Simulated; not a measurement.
**Second-order optical response of MoS2 (model structure)**

Aim: the second-order susceptibility of MoS2 (model structure), which has no centre of inversion. The cell was made here by substitution or stacking, whether or not such a phase is known.

Main program and level: unnamed code; DFT, PBE, plane-wave PAW, default files, scalar-relativistic, independent-particle optical response without local fields.

## 1. The starting structure

The cell holds 3 atoms: 1 Mo and 2 S. Cell: a = 3.118 Å, b = 3.118 Å, c = 29.929 Å, α = 90.0°, β = 90.0°, γ = 120.0°. All W replaced by Mo in a single layer of WS2. Vacuum lies along c. The height across the vacuum is the one that the program set for its solve, not the one typed.

## 2. Relaxation

Spectra hang on bond lengths, so the cell is first brought to its minimum.

This step: DFT, PBE, plane-wave PAW, default files, scalar-relativistic, relaxation.

The input, input.yaml:

```yaml
crystal:
  lattice:
    - [3.11845161, 0.0, 0.0]
    - [-1.55922581, 2.70065831, 0.0]
    - [0.0, 0.0, 19.125]
  atoms:
    - { symbol: Mo, position: [0.0, 0.0, 0.5] }
    - { symbol: S, position: [0.33333333, 0.66666667, 0.41988193] }
    - { symbol: S, position: [0.33333333, 0.66666667, 0.58011807] }
  periodic: [true, true, false]
kpoints:
  mp_grid: { grid: [10, 10, 1] }
scf:
  occupations: { method: fermi_dirac, width: 0.05 }
hamiltonian:
  xc: pbe
  pseudopotentials: { kind: paw }
output:
  forces: true
  stress: true
relax:
  f_tol: 0.02
  max_steps: 50
  cell: {}
```

The run is started by

```
dft run input.yaml --threads 4 --pin off --max-ram 8192MiB --backend cpu --events-out ev --progress --plain --runs-dir out
```

Numbers of over 12 decimals in the logs are rounded to 6 here.

The program printed:

```text
[...]
F+E_penalty+E_count = -6762.81605554 eV   max|allowed force component| = 2.037e-3 eV/Å   (the final SCF, on the basis selected at the relaxed cell)
  cell:  # Å, volume = 262.8787 Å³
    - [3.184682, 2.9480604809676896e-9, 0]
    - [-1.592341, 2.758015, 0]
    - [0, 0, 29.929032]
  atoms:
    - { symbol: Mo, position: [3.7007434429898743e-17, 4.523130833406372e-17, 0.319506] }
    - { symbol: S, position: [0.333333, 0.666667, 0.267297] }
    - { symbol: S, position: [0.333333, 0.666667, 0.371715] }
[key lines of the parts left out:]
SCF converged after 6 iterations
Free energy (F): -6762.816056 eV
Fermi energy:    -5.065411 eV
P = ½ c Tr σ = 0.0036 N/m
```

Wall time 8.4 s (4 threads of Arm Neoverse V1, shared host); peak memory 0.49 GiB; 30 s of CPU time.

With the open boundary the program solves in a cell lengthened to 29.9 Å along the normal; volumes below are of that cell.

Relaxation path:

```csv
step,energy less that of the first step (eV),largest force component (eV/Å),volume (Å³)
1,0.0000,1.0742,252.06
2,-0.0955,0.0869,262.36
3,-0.0957,0.0380,263.58
4,-0.0960,0.0021,262.88
5*,-0.0963,0.0020,262.88
```

Relaxation steps marked * repeat the geometry before them on a plane-wave basis chosen anew for their cell, so energy and pressure can jump there.

The run keeps the 12 symmetry operations that it works with, so distortions that break them were not tested.

```csv
cell as run,before,after,change
a (Å),3.118,3.185,+2.1 %
b (Å),3.118,3.185,+2.1 %
```

The atoms that moved most (Å, along periodic axes as changes of fractional coordinates times the final cell, across vacuum about the mean position):

```csv
atom,dx,dy,dz,length
S2,0.000,0.000,-0.030,0.030
S3,0.000,0.000,0.030,0.030
```

The relaxed structure:

```xyz
3
Lattice="3.1847 0.0000 0.0000 -1.5923 2.7580 0.0000 0.0000 0.0000 29.9290" Properties=species:S:1:pos:R:3
Mo    0.0000    0.0000    9.5625
S     0.0000    1.8387    7.9999
S     0.0000    1.8387   11.1251
```

The relaxation ends with a largest force component of 0.0020 eV/Å.

## 3. Ground state and bands

First the ground state: is it a metal or has it a gap?

This step: DFT, PBE, plane-wave PAW, default files, scalar-relativistic, ground state.

The input, input.yaml:

```yaml
crystal:
  lattice:
    - [3.1846816008, 2.9e-09, 0.0]
    - [-1.5923408029, 2.7580151678, 0.0]
    - [0.0, 0.0, 18.13]
  atoms:
    - { symbol: Mo, position: [0.0, 0.0, 0.5] }
    - { symbol: S, position: [0.3333333333, 0.6666666667, 0.4138133709] }
    - { symbol: S, position: [0.3333333333, 0.6666666667, 0.5861866291] }
kpoints:
  mp_grid: { grid: [10, 10, 1] }
  band_path:
    path:
      - [0.0, 0.0, 0.0]
      - [0.5, 0.0, 0.0]
      - [0.33333333, 0.33333333, 0.0]
      - [0.0, 0.0, 0.0]
    npoints: 20
scf:
  occupations: { method: fermi_dirac, width: 0.05 }
  n_extra_bands: 7
hamiltonian:
  xc: pbe
  pseudopotentials: { kind: paw }
output:
  forces: true
  stress: true
  populations: true
  write_bands: true
  write_density: true
  write_potential: true
  elf: true
  volumetric_format: npy
```

The program printed:

```text
[...]
Crystal: 3 atoms, lattice volume = 159.243 Å³
Basis set: ecut = 420 eV, 3121 PW (Γ), exchange–correlation on 48×48×250 points (8 copies of the dense FFT grid, shifted against one another)
Bands: 20, of which v1, the nominal top of the filled ones, is band 13 counted from 1 (12 counted from 0)
[...]
k-points: 14 of 100 (time reversal used)
[...]
SCF 1 converged in 9 iterations: F = -6762.816059 eV  dr2 = 5.40e-11
[...]
SCF converged after 9 iterations
[...]
Free energy (F): -6762.816059 eV
[...]
Fermi energy:    0.378168 eV
[...]
```

Elapsed: 3.6 s, on 4 threads; peak memory 0.44 GiB.

Numbers from this step:

- free energy: -6762.8161 eV
- Fermi energy: 0.3782 eV
- gap by band count: 1.793 eV
- electrons: 26
- symmetry operations: 12
- gap on the path: 1.655 eV
- least direct gap on the path: 1.675 eV

There is a gap, 1.65 eV on the path.

## 4. Spectrum

The spectrum is a sum over vertical transitions between filled and empty bands at the fixed density, so many empty bands are needed.

This step: DFT, PBE, plane-wave PAW, default files, scalar-relativistic, independent-particle optical response without local fields.

input.yaml, the sections that differ from step 3:

```yaml
kpoints:
  mp_grid: { grid: [10, 10, 1] }
scf:
  occupations: { method: fixed }
output:
  optics:
    e_range: [0, 20]
    de: 0.05
    sigma: 0.1
    nscf_kmesh: { grid: [18, 18, 1] }
    bands: { spectra_wanted_up_to: 20 }
# crystal, hamiltonian: as in step 3
```

The program printed:

```text
[...]
Crystal: 3 atoms, lattice volume = 159.243 Å³
Basis set: ecut = 420 eV, 3121 PW (Γ)
Bands: 17, of which v1, the nominal top of the filled ones, is band 13 counted from 1 (12 counted from 0)
Symmetry: 12 space group operations
[...]
k-points: 14 of 100 (time reversal used)
[...]
SCF iter   1: F=—  HF=-6762.807994 eV  |F-HF|=—  |Δ(HF+E_count)|=         —  Δρ=3.15e-3  dr2=4.89e-3  ethr=1.77e-3  ⟨swp⟩=5.9  Hψ=1246  notcnv=0  defer=24
[...]
SCF iter   9: F=-6762.816222 eV  HF=-6762.816222 eV  |F-HF|=2.18e-11  |Δ(HF+E_count)|=   1.27e-9  Δρ=6.65e-8  dr2=3.83e-12  ethr=1.00e-12  ⟨swp⟩=6.1  Hψ=1358  notcnv=0
SCF 1 converged in 9 iterations: F = -6762.816222 eV  dr2 = 3.83e-12
[...]
NSCF: frozen V_eff on 37 k-points
[...]
output.optics: what the bands over the 67 summed would add to eps1, eps2 and the energy-loss function is held between a lower and an upper bound (7 Lanczos steps). eps1, eps2 and their loss function (loss_summed_bands) are given on every row as the summed bands alone make them. Along an axis, on a row where the two bounds hold the loss function to about 1 % of the greater of itself and 0.5 % of |1/eps|, its cell (loss_completed) is given, with the completed eps1 and eps2 that it is formed of (a cell that is left empty reads nan in the table and null in the record). The two bounds hold it so along every axis on all 401 rows up to 20.000 eV. [rest of the remark cut]
SCF converged after 9 iterations
Free energy (F): -6762.816222 eV
[...]
Internal energy: -6762.816222 eV  (E = F + TS)
E sigma→0 (E₀):  -6762.816222 eV
Fermi energy:    -0.496572 eV
[...]
--- Band table (eV; the first three rows and the last of 14) ---
  k-point 0: bands = [... 9 lower, -2.2620, -2.0021, -2.0021, -0.4966, 2.2567, 2.2567, 2.5047, 2.5047]
  k-point 1: bands = [... 9 lower, -2.8812, -2.2293, -1.6140, -0.5766, 2.0888, 2.1353, 2.3434, 2.5062]
  k-point 2: bands = [... 9 lower, -2.7213, -2.5439, -1.6431, -0.9444, 1.7041, 2.0058, 2.1591, 3.0234]
  k-point 13: bands = [... 9 lower, -3.9545, -3.4553, -2.5216, -0.6329, 1.2966, 2.5956, 2.8873, 4.2804]
```

Wall time 31 s (4 threads); peak memory 1 GiB.

In the SCF lines HF is the Harris–Foulkes energy and dr2 the Hartree energy of the density residual, in eV; the loop may stop once dr2 is under the threshold and the program's other checks hold. Hψ counts applications of the Hamiltonian.

Read-outs, printed or worked out from the files:

```
static polarisability along x                         : 7.335 Å
onset (0.5 % absorbance, or the direct gap if higher) : 1.675 eV
strongest absorbance peak                             : 2.850 eV
peak absorbance                                       : 29.42 %
least direct gap on the mesh                          : 1.675 eV
bands summed                                          : 67
spectra valid up to                                   : 27.02 eV
program's estimate of the k-sum error in Im epsilon   : 0.07 %
electrons in the f-sum                                : 20.55
```

The absorbance of the free sheet, E ∥ x or y has structure finer than the step of the table below, so its rows give means over 1 eV, whole bins alone (the curve runs from 0 to 20 eV). Peaks (eV: height): 2.9: 29.4, 4.3: 18.8, 6.2: 16.3, 7.7: 9.86, 10.8: 18.6, 12.2: 14.5.

The absorbance of the free sheet, E ∥ x or y by photon energy; means over each step:

```csv
photon energy (eV),"absorbance of the free sheet, E ∥ x or y (%)"
1,8.7e-4
2,4.25
3,18.2
4,16.1
5,14.6
6,14.0
7,8.87
8,5.70
9,7.54
10,12.4
11,15.7
12,12.2
13,10.2
14,8.88
15,7.38
16,5.63
17,3.84
18,3.21
19,2.00
```

## 5. Second-order susceptibility

Perturbation theory gives the static χ(2) as a third derivative of the energy, with local fields and without empty bands; it vanishes with a centre of inversion.

This step: DFT, PBE, plane-wave PAW, default files, scalar-relativistic, static second-order response by perturbation theory.

input.yaml, the sections that differ from step 4:

```yaml
crystal:
  lattice:
    - [3.1846816008, 2.9e-09, 0.0]
    - [-1.5923408029, 2.7580151678, 0.0]
    - [0.0, 0.0, 18.13]
  atoms:
    - { symbol: Mo, position: [0.0, 0.0, 0.5] }
    - { symbol: S, position: [0.3333333333, 0.6666666667, 0.4138133709] }
    - { symbol: S, position: [0.3333333333, 0.6666666667, 0.5861866291] }
  periodic: [true, true, false]
dielectric:
  raman: true
# kpoints, scf, hamiltonian: as in step 4
# output: removed
```

The program printed:

```text
[...]
Crystal: 3 atoms, lattice volume = 263.943 Å³
Basis set: ecut = 420 eV, 5237 PW (Γ), exchange–correlation on 48×48×432 points (8 copies of the dense FFT grid, shifted against one another)
Bands: 17, of which v1, the nominal top of the filled ones, is band 13 counted from 1 (12 counted from 0)
[...]
k-points: 31 of 100 (irreducible under 2 space group operations, time reversal used)
[...]
SCF 1 converged in 10 iterations: F = -6762.816056 eV  dr2 = 2.14e-12
[...]
DFPT response loops at Γ: preconditioner auto → none (the input reference at scf.mixing.eps_inf says where Resta's filter doesn't serve); β = 0.50; Broyden in place of MSR1
[...]
Bands: 14, of which v1, the nominal top of the filled ones, is band 13 counted from 1 (12 counted from 0)
k-points: 171
[...]
SCF 1 converged in 6 iterations: F = -6762.809442 eV  dr2 = 3.43e-12
[...]
SCF converged after 10 iterations
Free energy (F): -6762.816056 eV
[...]
Fermi energy:    -5.940199 eV
[...]
ε∞ (high-frequency dielectric tensor):
[...]
α∞ (the layer's polarisability for a field applied outside it; Å, Gaussian; ε∞ is over the cell's 30.050 Å):
[...]
solved inside a basis spanned on kpoints, on 18×18×2 k-points transformed towards the longest dipole: ε∞ is read to err by 1.2e-2, Z* by 1.5e-2 e (field_mesh: kpoints solves on kpoints); Z* is corrected for what the basis lacks
[...]
```

The job ended after 7.3 min (4 threads; peak memory 2.5 GiB; 28 min of CPU time).

This step gave:

- largest chi(2) component at low energy: 10.78 nm pm/V

Static second-order susceptibility; symmetry ties some of these components together, cell value times cell height. Chi2, by row:

```csv
component,χ(2) (nm·pm/V)
xxy,-10.78
yyy,10.78
```

## 6. Outcome

| Quantity | Value |
| --- | --- |
| gap on the path | 1.65 eV |
| least direct gap on the path | 1.68 eV |
| static polarisability along x | 7.33 Å |
| onset (0.5 % absorbance, or the direct gap if higher) | 1.68 eV |
| strongest absorbance peak | 2.85 eV |
| peak absorbance | 29.4 % |
| largest chi(2) component at low energy (second-order susceptibility) | 10.8 nm pm/V |

In words: The largest component at low energy is 10.8 nm pm/V. In the base spectrum excitons and phonon-assisted transitions are missing, and so are local fields; PBE gaps are as a rule too small, which pulls the onset down and the polarisability up. In the base run ε includes the program's bounded estimate of what the bands above those summed add. In the base run the cell is 18.1 Å high, and the in-plane polarisability is (ε − 1) times that height over 4π; a run in another cell uses its own height.

[Logs are printed without paths, hosts, clocks, repeated set-up lines and the standing remarks that a program may print on its own settings, such as how far it seeks lower states.]

[Hosts, paths, dates, database ids (printed as entryN), source tags and the programs' standing remarks are cut or masked in the printed files.]
